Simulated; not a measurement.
# Band gap of Bi2Te2Se (layers cut from the bulk crystal) from density functionals to GW, part 2 of 2

What gap does each level of theory give for Bi2Te2Se (layers cut from the bulk crystal), and in what time?

Density functionals, hybrids and G0W0, plane waves, PAW. Known limits of the many-body steps: finite bands, screening cutoff and k mesh; no spin-orbit coupling in G0W0; screening cutoff under 40 eV in some runs.

So far. Step 5 (PBE0 on the 3×3×1 mesh): Over mesh and listed points the gap is 1.961 eV, from k = (0.067, 0.067, 0.000) to k = Γ. The least direct gap found is 2.292 eV, at k = (0.050, 0.000, 0.000). On the 3×3×1 mesh alone the same run gives 2.413 eV, so that mesh misses an edge of PBE0: 2.413 − 1.961 = +0.452 eV. PBE0 against HSE06: 1.961 − 1.425 = +0.536 eV, with the same mesh, files and cutoff, and both edges at the same k points.

In doubt: masses and optical values from hybrid runs of this build are listed as unsure (step 7), which bears on the screening that GW takes from such a start.

## Step 7: G0W0@HSE06, 6×6×1 mesh, 329 empty bands, screening to 39 eV, PAW set soft_1 files

This step: G0W0 on HSE06, plane waves, PAW; PAW set soft_1.

File input.yaml:

```yaml
crystal:
  lattice:
    - [4.2708681807, 0.0, 0.0]
    - [-2.1354340904, 3.6986803407, 0.0]
    - [0.0, 0.0, 37.7]
  atoms:
    - { symbol: Te, position: [0.2195947973, 0.4391895927, 0.4036221036] }
    - { symbol: Bi, position: [0.5529281307, 0.1058562593, 0.4509186081] }
    - { symbol: Se, position: [0.886261464, 0.772522926, 0.5] }
    - { symbol: Bi, position: [0.2195947973, 0.4391895927, 0.5490813919] }
    - { symbol: Te, position: [0.5529281307, 0.1058562593, 0.5963778964] }
  periodic: [true, true, false]
kpoints:
  mp_grid: { grid: [6, 6, 1] }
hamiltonian:
  xc: hse06
  pseudopotentials: { kind: paw, paw: { folder: soft_1 } }
scf:
  occupations: { method: fixed }
gw:
  n_empty_bands: 329
  ecut_chi: 39.0
  qp_bands: [v2, c2]
  qp_kpoints: band_edges
  screening: { model: contour_deformation }
```

Command:

```
$ dft run input.yaml --threads 4 --pin off --max-ram 17510MiB --backend cpu --events-out ev --progress --plain --runs-dir out
```

Numbers of over 12 decimals in the logs are rounded to 6 here.

Log:

```text
[...]
Crystal: 5 atoms, lattice volume = 595.531 Å³
Basis set: ecut = 420 eV, 11639 PW (Γ)
Bands: 47, of which v1, the nominal top of the filled ones, is band 39 counted from 1 (38 counted from 0)
Symmetry: 12 space group operations
[...]
k-points: 7 of 36
[...]
SCF iter   8: F=-44229.141240 eV  HF=-44229.141305 eV  |F-HF|=6.45e-5  |Δ(HF+E_count)|=   4.99e-5  Δρ=6.45e-5  dr2=7.18e-5  ethr=4.63e-7  ⟨swp⟩=2.0  Hψ=728  notcnv=0
[...]
1    40     -3.7778    -9.5449    -2.6622   -12.6471  0.7711    -3.3336    -3.3378  root
     1    41     -3.1464   -10.1521    -2.6394   -13.2997  0.7632    -2.6320    -2.6381  root
[...]
6    38     -6.3219   -15.6136     1.4663   -14.4054  0.7475    -6.0652    -6.0637  root
     6    39     -6.3219   -15.6136     1.4663   -14.4054  0.7475    -6.0652    -6.0637  root
     6    40     -3.4097    -8.9683    -2.7420   -12.1082  0.7669    -3.0082    -3.0118  root
     6    41     -2.2661    -9.6063    -3.0147   -13.0892  0.7532    -1.7912    -1.7980  root
[key lines of the parts left out:]
Free energy (F): -44246.557799 eV
Fermi energy:    -5.965257 eV
```

It took 12 min on 4 threads of Intel Xeon 6975P-C (Granite Rapids), shared host; peak memory 12 GiB; 46 min of CPU time.

Numbers from this step:

| Item | Value |
| --- | --- |
| bands summed | 368 |
| plane waves in the screening matrix | 327 |
| G0W0 gap over the corrected points | 1.739 eV |
| k of the valence top | 0, 0.1667, 0 |
| k of the conduction bottom | 0, 0, 0 |
| starting gap on the mesh | 1.595 eV |
| Z at the valence top | 0.7536 |
| Z at the conduction bottom | 0.7782 |
| least direct G0W0 gap over the corrected points | 1.943 eV |

Over all 7 irreducible mesh points the G0W0 gap is 1.739 eV, from k = (0.000, 0.167, 0.000) to k = Γ. The HSE06 gap of this run on the mesh is 1.595 eV. The two states that bound the G0W0 gap lie that far apart at the start, so the correction of the gap is 1.739 − 1.595 = +0.144 eV. G0W0@HSE06 against G0W0@PBE with 368 bands (a further run, in the table below): 1.739 − 1.490 = +0.249 eV, with the same mesh, files and cutoffs, and both edges at the same k points.

## Step 8: The ladder

Each gap is the least one over the points named; times are wall times on shared hosts, not benchmarks. A G0W0 time includes the run's own self-consistent start. Runs with listed points see these and the mesh alone, so an edge that moves elsewhere is missed. Rows marked * are further runs, not shown as steps, whose inputs differ from the G0W0 step on the same start in the columns given; solver thresholds can differ too.

```
     level   mesh       files, cutoff  bands summed, screening                         points  gap (eV)            valence top  conduction bottom  least direct gap (eV)     time
       PBE  6×6×1  soft_1 PAW, 420 eV                        -                  mesh and path     0.933  (0.067, 0.067, 0.000)                  Γ                  1.250    5.7 s
   PBE+SOC  6×6×1  soft_1 PAW, 420 eV                        -                  mesh and path     0.287  (0.033, 0.033, 0.000)                  Γ                  0.392     48 s
     HSE06  3×3×1  soft_1 PAW, 420 eV                        -         mesh and listed points     1.425  (0.067, 0.067, 0.000)                  Γ                  1.721     80 s
      PBE0  3×3×1  soft_1 PAW, 420 eV                        -         mesh and listed points     1.961  (0.067, 0.067, 0.000)                  Γ                  2.292     77 s
 G0W0@PBE*  6×6×1  soft_1 PAW, 420 eV             155, 19.5 eV  all 7 irreducible mesh points     1.454  (0.000, 0.167, 0.000)                  Γ                  1.653     42 s
 G0W0@PBE*  6×6×1  soft_1 PAW, 420 eV               368, 39 eV  all 7 irreducible mesh points     1.490  (0.000, 0.167, 0.000)                  Γ                  1.686     93 s
  G0W0@PBE  6×6×1  soft_1 PAW, 420 eV               747, 65 eV  all 7 irreducible mesh points     1.562  (0.000, 0.167, 0.000)                  Γ                  1.769  5.5 min
 G0W0@PBE*  6×6×1  soft_1 PAW, 420 eV            1340, 97.5 eV  all 7 irreducible mesh points     1.594  (0.000, 0.167, 0.000)                  Γ                  1.796   22 min
 G0W0@PBE*  3×3×1  soft_1 PAW, 420 eV               368, 39 eV  all 3 irreducible mesh points     1.387  (0.000, 0.333, 0.000)                  Γ                  1.390     19 s
G0W0@HSE06  6×6×1  soft_1 PAW, 420 eV               368, 39 eV  all 7 irreducible mesh points     1.739  (0.000, 0.167, 0.000)                  Γ                  1.943   12 min
```

## Step 9: Outcome

```json
{
 "PBE, over mesh and path": "0.933 eV",
 "PBE+SOC, over mesh and path": "0.287 eV",
 "HSE06, over mesh and listed points": "1.425 eV",
 "PBE0, over mesh and listed points": "1.961 eV",
 "G0W0@PBE (747 bands, 6×6×1), over all 7 irreducible mesh points": "1.562 eV",
 "G0W0@HSE06, over all 7 irreducible mesh points": "1.739 eV",
 "known limits": "finite bands, screening cutoff and k mesh; no spin-orbit coupling in G0W0; screening cutoff under 40 eV in some runs"
}
```

**Reading.** The rows run from 0.287 eV (PBE+SOC) to 1.961 eV (PBE0). They differ in mesh, bands and screening cutoff of G0W0 and the points over which the gap was sought as well as in level, so only pairs that share these are like for like. PBE0 against HSE06: 1.961 − 1.425 = +0.536 eV, with the same mesh, files and cutoff, and both edges at the same k points. G0W0@HSE06 against G0W0@PBE with 368 bands: 1.739 − 1.490 = +0.249 eV, with the same mesh, files and cutoffs, and both edges at the same k points. G0W0@PBE (747 bands, 6×6×1) moves the gap of its own start on the mesh by 1.562 − 1.111 = +0.451 eV, between the same two levels. Over mesh and path, PBE puts the valence top at k = (0.067, 0.067, 0.000), where no G0W0 correction was computed. The G0W0 gap over the whole zone is therefore not known from this run; at its settings it can only be equal to or under the 1.562 eV found, and no correction is carried over from another point. For the start itself the gap is 0.933 eV over mesh and path and 1.111 eV on the mesh of the G0W0 run. G0W0@HSE06 moves the gap of its own start on the mesh by 1.739 − 1.595 = +0.144 eV, between the same two levels. Over mesh and listed points, HSE06 puts the valence top at k = (0.067, 0.067, 0.000), where no G0W0 correction was computed. The G0W0 gap over the whole zone is therefore not known from this run; at its settings it can only be equal to or under the 1.739 eV found, and no correction is carried over from another point. For the start itself the gap is 1.425 eV over mesh and listed points and 1.595 eV on the mesh of the G0W0 run, in runs that differ in mesh (3×3×1 and 6×6×1). What spin-orbit coupling does to the G0W0 levels was not computed, so no sum with the G0W0 gap is formed. For G0W0@PBE: from 155 bands and 19.5 eV to 1340 bands and 97.5 eV the gap moves by 1.594 − 1.454 = +0.140 eV (rung by rung 1.454, 1.490, 1.562, 1.594 eV); bands and screening cutoff rise together, so their parts are not told apart. A line in one over the bands through the two highest rungs gives 1.594 + (1.594 − 1.562) × 747 / (1340 − 747) = 1.634 eV, and through the pair below 1.562 + (1.562 − 1.490) × 368 / (747 − 368) = 1.632 eV. The two agree within 0.03 eV and the same two states bound the gap in each rung, so 1.634 eV is taken as an estimate of the limit on this mesh. The other G0W0 rows are shown at one basis each (368 bands), so their distance from the limit is not known here. With the 3×3×1 mesh in place of the 6×6×1 mesh and all else as in the G0W0@PBE row with 368 bands, the gap differs by 1.387 − 1.490 = −0.103 eV, and that of the start by 1.252 − 1.111 = +0.141 eV; an edge lies at another k point, so this need not be the shift of one pair of states. The G0W0 runs are scalar-relativistic. G0W0 is shown with one set of atomic data (soft_1 PAW), so the error from the files is not known here. A screening cutoff under 40 eV is crude: G0W0@HSE06 with 368 bands at 39 eV, G0W0@PBE with 155 bands at 19.5 eV and G0W0@PBE with 368 bands at 39 eV.

[Paths, hosts, dates, memory and timing lines, banners, echoed tables and standing remarks are left out of the program output.]

[Logs are printed without paths, hosts, clocks, repeated set-up lines and the standing remarks that a program may print on its own settings, such as how far it seeks lower states.]

[Runs of the session that timed out or met a known fault of the program may be left out.]

[Cells called generated may have been cut or substituted from an entry of the Crystallography Open Database or the Materials Project.]

[Hosts, paths, dates, database ids (printed as entryN), source tags and the programs' standing remarks are cut or masked in the printed files.]
